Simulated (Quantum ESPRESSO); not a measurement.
# Collinear magnetic orders of NiAgO2 with Quantum ESPRESSO, part 2 of 2

Aim: find out which collinear order of NiAgO2 costs least.

Quantum ESPRESSO 7.5; PBE with U = 6 eV on Ni d (ortho-atomic projectors); plane waves with GBRV 1.5 PBE potentials, no spin-orbit coupling.

So far, absolute magnetization (μB): step 2 (start 1: ferro ++) 3.98.

**3. Run 2 (antiferro +−)**

The input, pw.in:

```
&CONTROL
  calculation = 'scf'
  prefix = 'pwscf'
  outdir = './tmp'
  pseudo_dir = './pseudo'
  disk_io = 'nowf'
/
&SYSTEM
  ibrav = 0
  celldm(1) = 8
  nat = 8
  ntyp = 4
  ecutwfc = 40
  ecutrho = 280
  nbnd = 62
  occupations = 'smearing'
  smearing = 'fd'
  degauss = 0.00367493
  nspin = 2
  starting_magnetization(1) = 0.1111
  starting_magnetization(2) = -0.1111
  starting_magnetization(3) = 0
  starting_magnetization(4) = 0
/
&ELECTRONS
  conv_thr = 1.6d-08
  electron_maxstep = 150
  mixing_beta = 0.3
/
ATOMIC_SPECIES
Ni1    58.6934 ni_pbe_v1.4.uspp.F.UPF
Ni2    58.6934 ni_pbe_v1.4.uspp.F.UPF
Ag    107.8682 ag_pbe_v1.4.uspp.F.UPF
O      15.9990 o_pbe_v1.2.uspp.F.UPF
CELL_PARAMETERS alat
   0.7084495780681    0.0000000000000    0.0000000000000
  -0.3542247890223    0.6135353318995    0.0000000000000
   0.0000000000000    0.0000000000000    2.9090271524980
ATOMIC_POSITIONS crystal
Ni1     0.0000000000    0.0000000000    0.5000000000
Ni2     0.0000000000    0.0000000000    0.0000000000
Ag      0.6666666700    0.3333333300    0.7500000000
Ag      0.3333333300    0.6666666700    0.2500000000
O       0.3333333300    0.6666666700    0.4180620000
O       0.6666666700    0.3333333300    0.9180620000
O       0.6666666700    0.3333333300    0.5819380000
O       0.3333333300    0.6666666700    0.0819380000
K_POINTS automatic
10 10 2 0 0 0
HUBBARD {ortho-atomic}
U Ni1-3d 6.0000
U Ni2-3d 6.0000
```

Run with:

```sh
OMP_NUM_THREADS=1 mpirun -n 4 pw.x -nk 4 -in pw.in > pw.out
```

The program printed:

```text
[banner, memory and clock lines left out]
Program PWSCF v.7.5 starts

     Message from routine setup:
     using ibrav=0 with symmetry is DISCOURAGED, use correct ibrav instead

     bravais-lattice index     =            0
     lattice parameter (alat)  =       8.0000  a.u.
     unit-cell volume          =     647.3904 (a.u.)^3
     number of atoms/cell      =            8
     number of atomic types    =            4
     number of electrons       =        98.00
     number of Kohn-Sham states=           62
     kinetic-energy cutoff     =      40.0000  Ry
     charge density cutoff     =     280.0000  Ry
     scf convergence threshold =      1.6E-08
     mixing beta               =       0.3000
     number of iterations used =            8  plain     mixing
     Exchange-correlation= SLA  PW   PBE  PBE
                           (   1   4   3   4   0   0   0)
     Hubbard projectors: ortho-atomic
     Hubbard parameters of DFT+U (Dudarev formulation) in eV:
     U(Ni1-3d) =  6.0000
     U(Ni2-3d) =  6.0000

     Internal variables: lda_plus_u =T, lda_plus_u_kind = 0

     Internal variables: orbital_resolved =F, hub_pot_fix =F, apply_U = F

     celldm(1)=   8.000000  celldm(2)=   0.000000  celldm(3)=   0.000000
     celldm(4)=   0.000000  celldm(5)=   0.000000  celldm(6)=   0.000000

     crystal axes: (cart. coord. in units of alat)
               a(1) = (   0.708450   0.000000   0.000000 )
               a(2) = (  -0.354225   0.613535   0.000000 )
               a(3) = (   0.000000   0.000000   2.909027 )

     reciprocal axes: (cart. coord. in units 2 pi/alat)
               b(1) = (  1.411533  0.814949 -0.000000 )
               b(2) = (  0.000000  1.629898  0.000000 )
               b(3) = (  0.000000 -0.000000  0.343758 )

     PseudoPot. # 1 for Ni read from file:
     ni_pbe_v1.4.uspp.F.UPF
     Pseudo is Ultrasoft + core correction, Zval = 18.0

     PseudoPot. # 2 for Ni read from file:
     ni_pbe_v1.4.uspp.F.UPF
     Pseudo is Ultrasoft + core correction, Zval = 18.0

     PseudoPot. # 3 for Ag read from file:
     ag_pbe_v1.4.uspp.F.UPF
     Pseudo is Ultrasoft + core correction, Zval = 19.0

     PseudoPot. # 4 for O  read from file:
     o_pbe_v1.2.uspp.F.UPF
     Pseudo is Ultrasoft + core correction, Zval =  6.0

     atomic species   valence    mass     pseudopotential
     Ni1              18.00    58.69340     Ni( 1.00)
     Ni2              18.00    58.69340     Ni( 1.00)
     Ag               19.00   107.86820     Ag( 1.00)
     O                 6.00    15.99900     O ( 1.00)

     Starting magnetic structure
     atomic species   magnetization
     Ni1             0.111
     Ni2            -0.111
     Ag              0.000
     O               0.000

     12 Sym. Ops., with inversion, found

   Cartesian axes

     site n.     atom                  positions (alat units)
         1        Ni1    tau(   1) = (   0.0000000   0.0000000   1.4545136  )
         2        Ni2    tau(   2) = (   0.0000000   0.0000000   0.0000000  )
         3        Ag     tau(   3) = (   0.3542248   0.2045118   2.1817704  )
         4        Ag     tau(   4) = (  -0.0000000   0.4090236   0.7272568  )
         5        O      tau(   5) = (  -0.0000000   0.4090236   1.2161537  )
         6        O      tau(   6) = (   0.3542248   0.2045118   2.6706673  )
         7        O      tau(   7) = (   0.3542248   0.2045118   1.6928734  )
         8        O      tau(   8) = (  -0.0000000   0.4090236   0.2383599  )

     number of k points=    28  Fermi-Dirac smearing, width (Ry)=  0.0037
                       cart. coord. in units 2pi/alat
        k(    1) = (   0.0000000   0.0000000   0.0000000), wk =   0.0050000
        k(    2) = (   0.0000000   0.0000000  -0.1718788), wk =   0.0050000
        k(    3) = (   0.0000000   0.1629898   0.0000000), wk =   0.0300000
        k(    4) = (   0.0000000   0.1629898  -0.1718788), wk =   0.0300000
        k(    5) = (   0.0000000   0.3259796   0.0000000), wk =   0.0300000
        [... 23 further k-points ...]

     Dense  grid:    51111 G-vectors     FFT dimensions: (  32,  32, 125)

     Smooth grid:    22245 G-vectors     FFT dimensions: (  24,  24,  96)

     Check: negative core charge=   -0.000008
     Generating pointlists ...
     new r_m :   0.1953 (alat units)  1.5622 (a.u.) for type    1
     new r_m :   0.1953 (alat units)  1.5622 (a.u.) for type    2
     new r_m :   0.2017 (alat units)  1.6134 (a.u.) for type    3
     new r_m :   0.1953 (alat units)  1.5622 (a.u.) for type    4

     Initial potential from superposition of free atoms

     starting charge      92.9999, renormalised to      98.0000

     STARTING HUBBARD OCCUPATIONS:

     =================== HUBBARD OCCUPATIONS ===================
     ------------------------ ATOM    1 ------------------------
     Tr[ns(  1)] (up, down, total) =   5.00000  3.00000  8.00000
     Atomic magnetic moment for atom   1 =   2.00000
     [... lines left out ...]
     ------------------------ ATOM    2 ------------------------
     Tr[ns(  2)] (up, down, total) =   3.00000  5.00000  8.00000
     Atomic magnetic moment for atom   2 =  -2.00000
     [... lines left out ...]
     Number of occupied Hubbard levels =   16.0000

     Atomic wfc used for Hubbard projectors are orthogonalized

     Starting wfcs are   68 randomized atomic wfcs

     Self-consistent Calculation

     iteration #  1     ecut=    40.00 Ry     beta= 0.30
     Davidson diagonalization with overlap
     ethr =  1.00E-02,  avg # of iterations =  3.9

     =================== HUBBARD OCCUPATIONS ===================
     ------------------------ ATOM    1 ------------------------
     Tr[ns(  1)] (up, down, total) =   4.78639  4.56083  9.34722
     Atomic magnetic moment for atom   1 =   0.22556
     [... lines left out ...]
     ------------------------ ATOM    2 ------------------------
     Tr[ns(  2)] (up, down, total) =   4.56064  4.78643  9.34707
     Atomic magnetic moment for atom   2 =  -0.22579
     [... lines left out ...]
     Number of occupied Hubbard levels =   18.6943

     total energy              =   -1369.82172931 Ry
     estimated scf accuracy    <      97.77012361 Ry

     total magnetization       =     0.00 Bohr mag/cell
     absolute magnetization    =     1.12 Bohr mag/cell

     iteration #  2     ecut=    40.00 Ry     beta= 0.30
     Davidson diagonalization with overlap
     ethr =  1.00E-02,  avg # of iterations =  4.6

     total energy              =   -1385.31995600 Ry
     estimated scf accuracy    <     239.38799328 Ry

     total magnetization       =    -0.00 Bohr mag/cell
     absolute magnetization    =     0.18 Bohr mag/cell

     [... further iterations left out ...]

     iteration # 22     ecut=    40.00 Ry     beta= 0.30
     Davidson diagonalization with overlap
     ethr =  1.65E-10,  avg # of iterations =  2.0

     total energy              =   -1406.41954417 Ry
     estimated scf accuracy    <       0.00000006 Ry

     total magnetization       =     0.00 Bohr mag/cell
     absolute magnetization    =     3.74 Bohr mag/cell

     iteration # 23     ecut=    40.00 Ry     beta= 0.30
     Davidson diagonalization with overlap
     ethr =  6.28E-11,  avg # of iterations =  2.0

     Magnetic moment per site  (integrated on atomic sphere of radius R)
     atom   1 (R=0.195)  charge= 15.4098  magn=  1.4146
     atom   2 (R=0.195)  charge= 15.4118  magn= -1.4147
     atom   3 (R=0.202)  charge= 15.3509  magn=  0.0000
     atom   4 (R=0.202)  charge= 15.3509  magn=  0.0000
     atom   5 (R=0.195)  charge=  5.4309  magn= -0.1654
     atom   6 (R=0.195)  charge=  5.4305  magn=  0.1654
     atom   7 (R=0.195)  charge=  5.4309  magn= -0.1654
     atom   8 (R=0.195)  charge=  5.4305  magn=  0.1654

     End of self-consistent calculation

     =================== HUBBARD OCCUPATIONS ===================
     ------------------------ ATOM    1 ------------------------
     Tr[ns(  1)] (up, down, total) =   4.80925  3.36432  8.17357
     Atomic magnetic moment for atom   1 =   1.44493
     [... lines left out ...]
     ------------------------ ATOM    2 ------------------------
     Tr[ns(  2)] (up, down, total) =   3.36436  4.80922  8.17357
     Atomic magnetic moment for atom   2 =  -1.44486
     [... lines left out ...]
     Number of occupied Hubbard levels =   16.3471

     [... lines left out ...]
     the Fermi energy is    11.2638 ev

!    total energy              =   -1406.41954433 Ry
     estimated scf accuracy    <          7.4E-09 Ry
     smearing contrib. (-TS)   =      -0.00325991 Ry
     internal energy E=F+TS    =   -1406.41628442 Ry

     The total energy is F=E-TS. E is the sum of the following terms:
     one-electron contribution =    -833.71012321 Ry
     hartree contribution      =     464.32423267 Ry
     xc contribution           =    -157.89375372 Ry
     ewald contribution        =    -879.36213339 Ry
     Hubbard energy            =       0.22549323 Ry

     total magnetization       =     0.00 Bohr mag/cell
     absolute magnetization    =     3.74 Bohr mag/cell

     convergence has been achieved in  23 iterations
```

The job ended after 66 s (4 MPI ranks of Intel Xeon 6975P-C (Granite Rapids), shared host; peak memory 0.8 GiB).

Spin moment in the atom's sphere by atom:

| atom | spin moment in the atom's sphere (μB) |
| --- | --- |
| Ni1 | 1.41 |
| Ni2 | -1.41 |
| Ag3 | 0.00 |
| Ag4 | 0.00 |
| O5 | -0.17 |
| O6 | 0.17 |
| O7 | -0.17 |
| O8 | 0.17 |

This step gave:

```
smearing term TS       : 0.04435 eV
magnetization          : 0 μB
absolute magnetization : 3.739 μB
final state            : antiferromagnetic
```

**4. Run 3 (no spin polarisation)**

Edit pw.in of step 3 so:

```diff
@@ -11,3 +11,3 @@
   nat = 8
-  ntyp = 4
+  ntyp = 3
   ecutwfc = 40
@@ -18,7 +18,2 @@
   degauss = 0.00367493
-  nspin = 2
-  starting_magnetization(1) = 0.1111
-  starting_magnetization(2) = -0.1111
-  starting_magnetization(3) = 0
-  starting_magnetization(4) = 0
 /
@@ -30,4 +25,3 @@
 ATOMIC_SPECIES
-Ni1    58.6934 ni_pbe_v1.4.uspp.F.UPF
-Ni2    58.6934 ni_pbe_v1.4.uspp.F.UPF
+Ni     58.6934 ni_pbe_v1.4.uspp.F.UPF
 Ag    107.8682 ag_pbe_v1.4.uspp.F.UPF
@@ -39,4 +33,4 @@
 ATOMIC_POSITIONS crystal
-Ni1     0.0000000000    0.0000000000    0.5000000000
-Ni2     0.0000000000    0.0000000000    0.0000000000
+Ni      0.0000000000    0.0000000000    0.5000000000
+Ni      0.0000000000    0.0000000000    0.0000000000
 Ag      0.6666666700    0.3333333300    0.7500000000
@@ -50,3 +44,2 @@
 HUBBARD {ortho-atomic}
-U Ni1-3d 6.0000
-U Ni2-3d 6.0000
+U Ni-3d 6.0000
```

The program printed:

```text
     [... lines left out ...]
Program PWSCF v.7.5 starts
     [... lines left out ...]
     number of atoms/cell      =            8
     [... lines left out ...]
     number of electrons       =        98.00
     number of Kohn-Sham states=           62
     kinetic-energy cutoff     =      40.0000  Ry
     charge density cutoff     =     280.0000  Ry
     scf convergence threshold =      1.6E-08
     [... lines left out ...]
     24 Sym. Ops., with inversion, found (12 have fractional translation)
     [... lines left out ...]
     number of k points=    28  Fermi-Dirac smearing, width (Ry)=  0.0037
     [... lines left out ...]
     iteration # 14     ecut=    40.00 Ry     beta= 0.30
     [... lines left out ...]
     Tr[ns(  1)] =   8.30780
     [... lines left out ...]
     Tr[ns(  2)] =   8.30780
     [... lines left out ...]
     the Fermi energy is    11.9730 ev
!    total energy              =   -1406.27445292 Ry
     estimated scf accuracy    <       0.00000002 Ry
     smearing contrib. (-TS)   =      -0.00395601 Ry
     [... lines left out ...]
     convergence has been achieved in  14 iterations
```

Wall time 23 s (4 MPI ranks); peak memory 0.63 GiB; 89 s of CPU time.

Read from the output:

```yaml
smearing_term_ts: 0.05382 eV
final_state: non-magnetic (no spin polarisation)
```

**5. The states side by side**

An order is kept where moments of 0.15 μB or more survive with the typed signs; meshes match where a doubled cell samples the same k points as the first cell.

Orders:

| start | final state | typed order kept | energy over the lowest (meV a seeded atom) | largest site moment (μB) | net moment (μB a cell of the first run) | mesh matched | CPU time (s) |
| --- | --- | --- | --- | --- | --- | --- | --- |
| ferro ++ | ferromagnetic | yes | 0 | 1.416 | 2 | yes | 220.5 |
| antiferro +- | antiferromagnetic | yes | 20.12 | 1.415 | 0 | yes | 263 |
| no spin polarisation | non-magnetic | - | 1007 | 0 | 0 | yes | 89.21 |

**6. Occupations of the corrected shells in the lowest state**

Occupations of the Hubbard shells:

| block | type | shell | spin | electrons | occupation numbers |
| --- | --- | --- | --- | --- | --- |
| 1 | Ni | 3d | up | 4.811 | 0.916 0.916 0.993 0.993 0.993 |
| 1 | Ni | 3d | down | 3.364 | 0.193 0.193 0.991 0.993 0.993 |
| 2 | Ni | 3d | up | 4.811 | 0.916 0.916 0.993 0.993 0.993 |
| 2 | Ni | 3d | down | 3.364 | 0.193 0.193 0.991 0.993 0.993 |

**7. Results**

```yaml
lowest_state_found: ferromagnetic (from ferro ++)
largest_site_moment: 1.42 μB
next_state_with_moments: antiferromagnetic, 20.1 meV a seeded atom higher
state_without_moments_under_the_same_u: 1007 meV a seeded atom higher
```

What this shows: Under a U the spinless run pays the Hubbard penalty of a partly filled shell, so its energy overstates what forming the moments gains. The smearing terms TS of the orders run from 13 to 22 meV a seeded atom, so the differences would change at a smaller width: an order with a larger TS is lowered more by the smearing. This is the lowest of 3 collinear or spinless starts, no proof of the ground state. The smearing term is large for its width, so states at the Fermi level are partly filled: at this level the cell is a metal or has a gap of a few widths at most. In another run degenerate orbitals of a corrected shell are partly filled, so under the U its energy may be too high.

[Logs and program files are shortened in this print: banners, set-up blocks, solver, clock and traceback lines can be left out without a mark of their own.]

[Logs are printed without paths, hosts, clocks, repeated set-up lines and the standing remarks that a program may print on its own settings, such as how far it seeks lower states.]

[Hosts, paths, dates, database ids (printed as entryN), source tags and the programs' standing remarks are cut or masked in the printed files.]

[Where a cell is said to come from a database of computed structures, the database is the Materials Project.]
